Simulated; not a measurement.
# O_i (6-fold void) in ZrO2 (P2_1/c): charge-transition levels and formation energies

Charge states of O_i (6-fold void) in ZrO2 (P2_1/c), set against the band edges. Model: a cell of 96 host atoms with 1 O put in.

Main program and level: unnamed code; place-levels on r2SCAN runs: charge-transition levels and formation energies with image-charge correction and potential alignment at the atomic sites; PAW set soft_1.

This is a report of a sequence of runs, with most program output left out.

## 1. The structure

The cell holds 97 atoms: 32 Zr and 65 O. Cell: a = 10.304 Å, b = 10.454 Å, c = 10.658 Å, α = 90.0°, β = 99.4°, γ = 90.0°. It derives from ZrO2 (space group P2_1/c). Nearest the centre at fractional (0.435, 0.018, 0.234): O97 at 0.00 Å, Zr25 at 2.03 Å, O54 at 2.03 Å, O36 at 2.03 Å, O9 at 2.03 Å, O35 at 2.17 Å, O53 at 2.21 Å, O32 at 2.62 Å.

The host's dielectric constants go in as inputs: principal values (4.99, 5.46, 5.48) for the electrons alone, principal values (17.55, 22.75, 24.92) with the ions, computed on the host (DFPT, PBEsol, on the r2SCAN cell), and a cell off the functional's own equilibrium shifts the ionic part.

The cell's shortest repeat is 10.3 Å.

## 2. The runs of each charge state

Levels follow from differences of total energies between charge states, each relaxed by itself.

Each atom starts 0.05 Å or so off its site in a random direction. Forces are taken at one point at (¼, ¼, ¼). The cell holds 2 electrons more than the neutral one, with a uniform background that keeps it neutral on the whole.

The sampling was tested on the host first: at the k-points planned (1x1x1 shifted 0.25 0.25 0.25) its energy lies 0.000 eV an atom from the dense-mesh value, under the bound of 0.02 eV set for this test; that bounds the host's error, not the defect's.

One of the inputs; charge, spin and start change from state to state.

qm2.relax/input.yaml

```yaml
crystal:
  lattice:
    - [10.30448712, 0.0, 0.00352834]
    - [0.0, 10.45403705, 0.0]
    - [-1.74354127, 0.0, 10.51483505]
  atoms:
    - { symbol: Zr, position: [0.36192815, 0.47894413, 0.39512011] }
    - { symbol: Zr, position: [0.36192815, 0.27105587, 0.14512011] }
[... 1 atom line left out ...]
    - { symbol: Zr, position: [0.13807185, 0.02105587, 0.10487989] }
[... 2 atom lines left out ...]
    - { symbol: O, position: [0.27519842, 0.12868602, 0.01104655] }
[... 1 atom line left out ...]
    - { symbol: O, position: [0.27519842, 0.12131398, 0.26104655] }
[... 1 atom line left out ...]
    - { symbol: O, position: [0.4653976, 0.33315554, 0.32798761] }
[... 13 atom lines left out ...]
    - { symbol: Zr, position: [0.36192815, 0.97894413, 0.39512011] }
    - { symbol: Zr, position: [0.36192815, 0.77105587, 0.14512011] }
[... 5 atom lines left out ...]
    - { symbol: O, position: [0.22480158, 0.87868602, 0.23895345] }
[... 2 atom lines left out ...]
    - { symbol: O, position: [0.4653976, 0.83315554, 0.32798761] }
    - { symbol: O, position: [0.4653976, 0.91684446, 0.07798761] }
    - { symbol: Zr, position: [0.36192815, 0.97894413, 0.89512011] }
[... 8 atom lines left out ...]
    - { symbol: O, position: [0.22480158, 0.87131398, 0.98895345] }
[... 4 atom lines left out ...]
    - { symbol: Zr, position: [0.63807185, 0.22894413, 0.35487989] }
    - { symbol: Zr, position: [0.63807185, 0.02105587, 0.10487989] }
    - { symbol: O, position: [0.5346024, 0.08315554, 0.42201239] }
    - { symbol: O, position: [0.5346024, 0.16684446, 0.17201239] }
[... 2 atom lines left out ...]
    - { symbol: O, position: [0.77519842, 0.12131398, 0.26104655] }
[... 7 atom lines left out ...]
    - { symbol: O, position: [0.5346024, 0.08315554, 0.92201239] }
[... 14 atom lines left out ...]
    - { symbol: O, position: [0.72480158, 0.87868602, 0.23895345] }
[... 16 atom lines left out ...]
    - { symbol: O, position: [0.435378, 0.017799, 0.233722] }
  host:
    repeats: [2, 2, 2]
    atoms:
      - { symbol: Zr, position: [0.7238563, 0.95788826, 0.79024022] }
      - { symbol: Zr, position: [0.7238563, 0.54211174, 0.29024022] }
      # ... 10 more atoms of the perfect host
total_charge: -2
basis:
  ecutwfc: 500
  xc_grid: 2
hamiltonian:
  xc: r2scan
  pseudopotentials: { kind: paw, paw: { folder: soft_1 } }
kpoints:
  mp_grid: { grid: [1, 1, 1], shift: [0.25, 0.25, 0.25] }
scf:
  occupations: { method: fixed }
  max_iter: 80
output:
  forces: true
  charged_corrections:
    epsilon: [[5.41, 0.0, 0.17], [0.0, 5.46, 0.0], [0.17, 0.0, 5.06]]
    static_epsilon: [[24.57, 0.0, 1.56], [0.0, 22.75, 0.0], [1.56, 0.0, 17.9]]
    defect_position: [0.435378, 0.017799, 0.233722]
relax:
  f_tol: 0.02
  max_steps: 80
  random_displacement: { amplitude: 0.05, seed: 7791 }
checkpoint:
  write: "../qm2.relax.run"
  compress: false
  write_wavefunctions: true
  write_every: 100000
```

Started as:

```console
$ dft run input.yaml --threads 6 --pin off --max-ram 37683MiB --backend cuda --events-out ev --progress --plain --runs-dir out
```

The relaxed structure is kept and the sampling changed to a 2×2×2 shifted mesh.

The run of this state that the levels use, under r2SCAN:

qm2.point/input.yaml

```yaml
crystal:
  checkpoint: "../qm2.relax.run"
  host: checkpoint
total_charge: -2
basis:
  ecutwfc: 500
  xc_grid: 2
hamiltonian:
  xc: r2scan
  pseudopotentials: { kind: paw, paw: { folder: soft_1 } }
kpoints:
  mp_grid: { grid: [2, 2, 2], shift: [0.5, 0.5, 0.5] }
scf:
  occupations: { method: fermi_dirac, width: 0.01 }
  max_iter: 80
output:
  forces: true
  eigenvalues: true
  charged_corrections:
    epsilon: [[5.41, 0.0, 0.17], [0.0, 5.46, 0.0], [0.17, 0.0, 5.06]]
    static_epsilon: [[24.57, 0.0, 1.56], [0.0, 22.75, 0.0], [1.56, 0.0, 17.9]]
    defect_position: [0.435378, 0.017799, 0.233722]
  eigenstates: { localisation: true }
  populations: true
checkpoint:
  read: "../qm2.relax.run"
  write: "../qm2.point.run"
  compress: false
  write_wavefunctions: false
  write_every: 100000
```

Relaxations under r2SCAN at one point at (¼, ¼, ¼); times on 1 × NVIDIA H100 80GB HBM3 with 6 threads of AMD EPYC 7R13 (Zen 3), shared host:

```csv
charge,moment (μB),occupations,outcome,steps,largest displacement against the far atoms (Å),time
−2,0,fixed,converged,10,1.03,22 s
−2,2,fixed,converged,11,0.70,35 s
−1,1,fixed,converged,11,0.71,34 s
0,0,fixed,converged,17,1.32,30 s
0,2,fixed,converged,8,0.68,28 s
+1,1,fixed,converged,14,0.76,41 s
```

Single points under r2SCAN at a 2×2×2 shifted mesh; times on 1 × NVIDIA H100 80GB HBM3 with 6 threads of AMD EPYC 7R13 (Zen 3), shared host:

```csv
charge,moment (μB),occupations,outcome,time
−2,0,fermi-dirac,converged,12 s
−2,2,fermi-dirac,converged,31 s
−1,1,fermi-dirac,converged,29 s
0,0,fermi-dirac,converged,12 s
0,2,fermi-dirac,converged,33 s
+1,1,fermi-dirac,converged,30 s
```

Distances (Å) from O97 to the nearest atoms after relaxation with r2SCAN:

```csv
charge,moment (μB),1.,2.,3.,4.,5.,6.
−2,0,Zr 2.08,Zr 2.13,Zr 2.19,O 2.37,O 2.42,O 2.54
−2,2,O 2.08,Zr 2.11,Zr 2.22,O 2.33,Zr 2.33,O 2.53
−1,1,O 2.08,Zr 2.11,Zr 2.23,Zr 2.31,O 2.34,O 2.52
0,0,O 1.47,Zr 2.20,Zr 2.30,Zr 2.42,O 2.51,O 2.57
0,2,O 2.20,O 2.21,O 2.23,O 2.23,Zr 2.23,Zr 2.23
+1,1,O 1.39,Zr 2.18,O 2.25,O 2.32,O 2.50,Zr 2.56
```

## 3. place-levels, r2SCAN

A charged cell interacts with its images and the background, and its potential has another zero than the host's. place-levels removes the first by a point-charge model, screened by the static dielectric constant since the ions have relaxed around the charge, and the second by comparing potentials at atoms far from the defect.

The host is a run of the defect-free crystal in the same cutoffs, grids and k-points, so that basis and sampling errors cancel in part in the differences. The host is run in a cell of 12 atoms on a matching mesh. Its band edges are searched through the zone by a band path, so the gap is smaller than, or equal to, that on the mesh. Chemical potentials are energies per atom of O (O2 molecule), run with the same functional and cutoff.

levels.point.yaml

```yaml
host:
  run: host.point.run
states: [qm2.point.run, qm2_M2.point.run, qm1_M1.point.run, q0.point.run, q0_M2.point.run, qp1_M1.point.run]
geometry_from:
  qm2.point.run: qm2.relax.run
  qm2_M2.point.run: qm2_M2.relax.run
  qm1_M1.point.run: qm1_M1.relax.run
  q0.point.run: q0.relax.run
  q0_M2.point.run: q0_M2.relax.run
  qp1_M1.point.run: qp1_M1.relax.run
  host.point.run: host.relax.run
chemical_potentials:
  O:
    energy: -565.989614
    dataset: <sha256 of the dataset>
epsilon:
  - [5.41, 0.0, 0.17]
  - [0.0, 5.46, 0.0]
  - [0.17, 0.0, 5.06]
static_epsilon:
  - [24.57, 0.0, 1.56]
  - [0.0, 22.75, 0.0]
  - [1.56, 0.0, 17.9]
vertical:
  - { from: qm2.point.run, to: qm2.point_neutral.run }
  - { from: qm2_M2.point.run, to: qm2_M2.point_neutral.run }
  - { from: qm1_M1.point.run, to: qm1_M1.point_neutral.run }
  - { from: qp1_M1.point.run, to: qp1_M1.point_neutral.run }
```

Started as:

```console
$ dft place-levels levels.point.yaml -- --threads 6 --pin off --max-ram 37683MiB
```

Elapsed: 0.72 s, on 6 threads of AMD EPYC 7R13 (Zen 3), shared host.

Under r2SCAN the gap is 4.16 eV, (+1/0) 0.36, (0/−1) 2.00, (−1/−2) 1.24 eV; the steps are inverted, so the lowest state changes at (0/−2) 1.62 eV.

Levels between the charges placed, in eV above the valence top:

```csv
,gap (eV),(+1/0),(0/−1),(−1/−2)
r2SCAN,4.16,0.36,2.00,1.24
```

Corrections by state:

```csv
charge,moment (μB),image terms and alignment (eV),band filling (eV),ε used,"over the lowest of its charge, as the program ranks them, band filling apart (eV)"
+1,1.0,0.171,-,"principal values (17.55, 22.75, 24.92)",0.000
0,0.0,0.000,-,-,0.000
−1,1.0,-0.012,-,"principal values (17.55, 22.75, 24.92)",0.000
−2,0.0,0.103,-,"principal values (17.55, 22.75, 24.92)",0.000
0,2.0,0.000,-,-,1.030
−2,2.0,0.044,-,"principal values (17.55, 22.75, 24.92)",3.171
```

The charged structures listed were also run neutral, and place-levels reads from each pair, by the potential or the spins, how wide the charge is by which they differ; that can be the carrier of either run.

```csv
charge,rms radius (Å),spread where it is widest against the cell (Å),wide from (Å),reading
+1,1.4,1.17,1.82,narrow
−1,1.8,1.33,1.81,narrow
−2,5.1,3.01,1.76,wide
```

The neutral runs of these pairs need not share the spin of the lowest neutral state, and very wide values only mean spread over the cell.

From the program's caveats on the states, each cut to its opening words:

- charge +1 (1 μB): its displacements don't fall off away from the defect: farther atoms stand 0.026 Å off the host's places
- charge +1 (1 μB), −1 (1 μB), 0 (2 μB), −2 (2 μB): flagged: stability check not made
- charge 0: its displacements don't fall off away from the defect: farther atoms stand 0.012 Å off the host's places
- charge −1 (1 μB): its displacements don't fall off away from the defect: farther atoms stand 0.027 Å off the host's places
- charge −2: it parts from the run at its places by a charge that spreads by about 3 Å along one vector (1.8 Å or more is wide), by its potential at epsilon [[5.41, 0, [...]
- charge −2: its alignment with the host at atomic sites is doubtful: the mean over the far sites moves by -0.0554 eV from their farther parts to their nearer, more than [...]
- charge −2: its displacements don't fall off away from the defect: farther atoms stand 0.037 Å off the host's places
- charge −2 (2 μB): it parts from the run at its places by a charge that spreads by about 2.4 Å along one vector (1.8 Å or more is wide), by the spins about the atoms, where the [...]
- charge −2 (2 μB): its moments are held at its close (magnetization.spin_locking), by a field of 1.070 eV a Bohr magneton, and its energy and levels are of the state that this [...]

The host's formation energy from the elements is -3.743 eV per atom; it sets how far the chemical potentials can move.

Limit set by the element alone; other compounds of these elements are not counted. Chemical potentials from the elements' reference states: O 0.00 eV, Zr -11.23 eV. Formation energy by charge state (O-rich; gap 4.16 eV):

```csv
charge,at valence top (eV),at conduction bottom (eV),correction included (eV)
+1,1.10,5.26,0.17
0,1.45,1.45,0.00
−1,3.46,-0.70,-0.01
−2,4.69,-3.62,0.10
```

```
Fermi level (eV)  lowest formation energy (eV)
            0.00                          1.10
            0.38                          1.45
            0.76                          1.45
            1.13                          1.45
            1.51                          1.45
            1.89                          0.91
            2.27                          0.15
            2.65                         -0.60
            3.03                         -1.36
            3.40                         -2.11
            3.78                         -2.87
            4.16                         -3.62
```

Limit set by the element alone; other compounds of these elements are not counted. Chemical potentials from the elements' reference states: Zr 0.00 eV, O -5.61 eV. Formation energies (Zr-rich), with the Fermi level at the valence top and at the conduction bottom (gap 4.16 eV):

```csv
charge,at valence top (eV),at conduction bottom (eV),correction included (eV)
+1,6.71,10.87,0.17
0,7.07,7.07,0.00
−1,9.07,4.91,-0.01
−2,10.31,1.99,0.10
```

(Fermi level (eV), lowest formation energy (eV)): (0.00, 6.71), (0.38, 7.07), (0.76, 7.07), (1.13, 7.07), (1.51, 7.07), (1.89, 6.53), (2.27, 5.77), (2.65, 5.01), (3.03, 4.26), (3.40, 3.50), (3.78, 2.74), (4.16, 1.99)

## 4. The same at the relaxations' own k-points

The relaxations' own energies give the levels at their sampling, for comparison.

levels.relax_mesh.yaml

```yaml
host:
  run: host.relax.run
states: [qm2.relax.run, qm2_M2.relax.run, qm1_M1.relax.run, q0.relax.run, q0_M2.relax.run, qp1_M1.relax.run]
chemical_potentials:
  O:
    energy: -565.989614
    dataset: <sha256 of the dataset>
```

Started as:

```console
$ dft place-levels levels.relax_mesh.yaml -- --threads 6 --pin off --max-ram 37683MiB
```

It took 0.22 s on 6 threads.

Levels between neighbouring charges, in eV above the valence top:

```csv
,gap (eV),(+1/0),(0/−1),(−1/−2)
"one point at (¼, ¼, ¼)",4.16,0.36,2.00,1.23
a 2×2×2 shifted mesh,4.16,0.36,2.00,1.24
```

Going from one point at (¼, ¼, ¼) to a 2×2×2 shifted mesh moves the levels that carry no band-filling term by up to 0.00 eV and formation energies against the elements by up to 0.00 eV.

## 5. place-levels, PBEsol

PBEsol on the same structure is run to see how far the result rests on the functional, though not on the errors that semilocal functionals share; the sampling changes too, to one point at (¼, ¼, ¼), so differences hold both changes.

qm2.pbesol/input.yaml

```yaml
crystal:
  checkpoint: "../qm2.relax.run"
  host: checkpoint
total_charge: -2
basis:
  ecutwfc: 420
  xc_grid: 2
hamiltonian:
  xc: pbesol
  pseudopotentials: { kind: paw, paw: { folder: soft_1 }, xc_functional: pbe }
kpoints:
  mp_grid: { grid: [1, 1, 1], shift: [0.25, 0.25, 0.25] }
scf:
  occupations: { method: fermi_dirac, width: 0.01 }
  max_iter: 80
output:
  forces: true
  eigenvalues: true
  charged_corrections:
    epsilon: [[5.41, 0.0, 0.17], [0.0, 5.46, 0.0], [0.17, 0.0, 5.06]]
    static_epsilon: [[24.57, 0.0, 1.56], [0.0, 22.75, 0.0], [1.56, 0.0, 17.9]]
    defect_position: [0.435378, 0.017799, 0.233722]
checkpoint:
  write: "../qm2.pbesol.run"
  compress: false
  write_wavefunctions: false
  write_every: 100000
```

Wall time 2.7 s (1 × NVIDIA H100 80GB HBM3 with 6 threads); peak memory 1.2 GiB; 3.8 s of CPU time.

levels.pbesol.yaml

```yaml
host:
  run: host.pbesol.run
states: [qm2.pbesol.run, qm2_M2.pbesol.run, qm1_M1.pbesol.run, q0.pbesol.run, q0_M2.pbesol.run, qp1_M1.pbesol.run]
geometry_from:
  qm2.pbesol.run: qm2.relax.run
  qm2_M2.pbesol.run: qm2_M2.relax.run
  qm1_M1.pbesol.run: qm1_M1.relax.run
  q0.pbesol.run: q0.relax.run
  q0_M2.pbesol.run: q0_M2.relax.run
  qp1_M1.pbesol.run: qp1_M1.relax.run
  host.pbesol.run: host.relax.run
chemical_potentials:
  O:
    energy: -558.291301
    dataset: <sha256 of the dataset>
```

Started as:

```console
$ dft place-levels levels.pbesol.yaml -- --threads 6 --pin off --max-ram 37683MiB
```

The job ended after 0.38 s (6 threads).

Under PBEsol the gap is 3.60 eV, (+1/0) 0.25, (0/−1) 1.89, (−1/−2) 0.98 eV; the steps are inverted, so the lowest state changes at (0/−2) 1.43 eV.

## 6. Side by side

Levels between neighbouring charges, in eV above each run's own valence top:

```csv
,gap (eV),(+1/0),(0/−1),(−1/−2),GPU time a state at this stage (restarts are quicker than cold starts)
"r2SCAN, 2×2×2 shifted mesh",4.16,0.36,2.00,1.24,24 s
"PBEsol on r2SCAN structures, (¼, ¼, ¼)",3.60,0.25,1.89,0.98,5 s
```

## 7. Results

```yaml
gap_of_the_host: 4.16 eV (r2SCAN)
level_plus_1_over_0: 0.36 eV above the valence top
level_0_minus_1: 2.00 eV above the valence top, not a change between lowest states
level_minus_1_minus_2: 1.24 eV above the valence top, not a change between lowest states
level_0_minus_2: 1.62 eV above the valence top
lowest_of_the_charges_placed_just_above_the_valence_top_0p02_ev: +1
lowest_of_the_charges_placed_just_below_the_conduction_bottom_0p02_ev: −2
lowest_formation_energy_at_mid_gap_of_the_charges_run_o_rich: 0.53 eV
lowest_formation_energy_at_mid_gap_of_the_charges_run_zr_rich: 6.15 eV
```

In words: Of the charges placed (−2, −1, 0 and +1), the lowest changes at 0.36 eV (+1/0) and 1.62 eV (0/−2) above the valence top, in a gap of 4.16 eV. (0/−2) passes over charge −1, which lies 0.38 eV above the two there; a lower structure or spin state of it, if missed, would change that. Charges above +1 and below −2 were not placed, so these runs say nothing of levels that involve them. States placed: +1 at 1 μB; 0 at 0 μB and 2 μB; −1 at 1 μB; −2 at 0 μB and 2 μB. Other spin states or structures, where not listed, weren't placed. At charge 0 the atom put in ends up to 1.3 Å from its starting place, so the name tells the start alone and the levels can join different sites. Going from one point at (¼, ¼, ¼) to a 2×2×2 shifted mesh moves the levels that carry no band-filling term by up to 0.00 eV and formation energies against the elements by up to 0.00 eV. The program doubts the alignment of potentials for at least one state, a sign that the cell is small. What this leaves open: r2SCAN makes the gap too small and tends to spread out bound carriers; where a gas molecule sets a chemical potential or the host's formation energy, its binding is uncorrected.

[Logs are printed without paths, hosts, clocks, repeated set-up lines and the standing remarks that a program may print on its own settings, such as how far it seeks lower states.]

[Hosts, paths, dates, database ids (printed as entryN), source tags and the programs' standing remarks are cut or masked in the printed files.]

[Where a table of states has a column of steps, it counts the stored structures, which are thinned; the runs took as many ionic steps or more.]

[A defect's name tells the site on which it was built; relaxed atoms can leave that site.]

[For some hosts the program warned that the k-mesh of the response run may be too coarse for force constants and the static dielectric constant; such warnings are not shown here.]
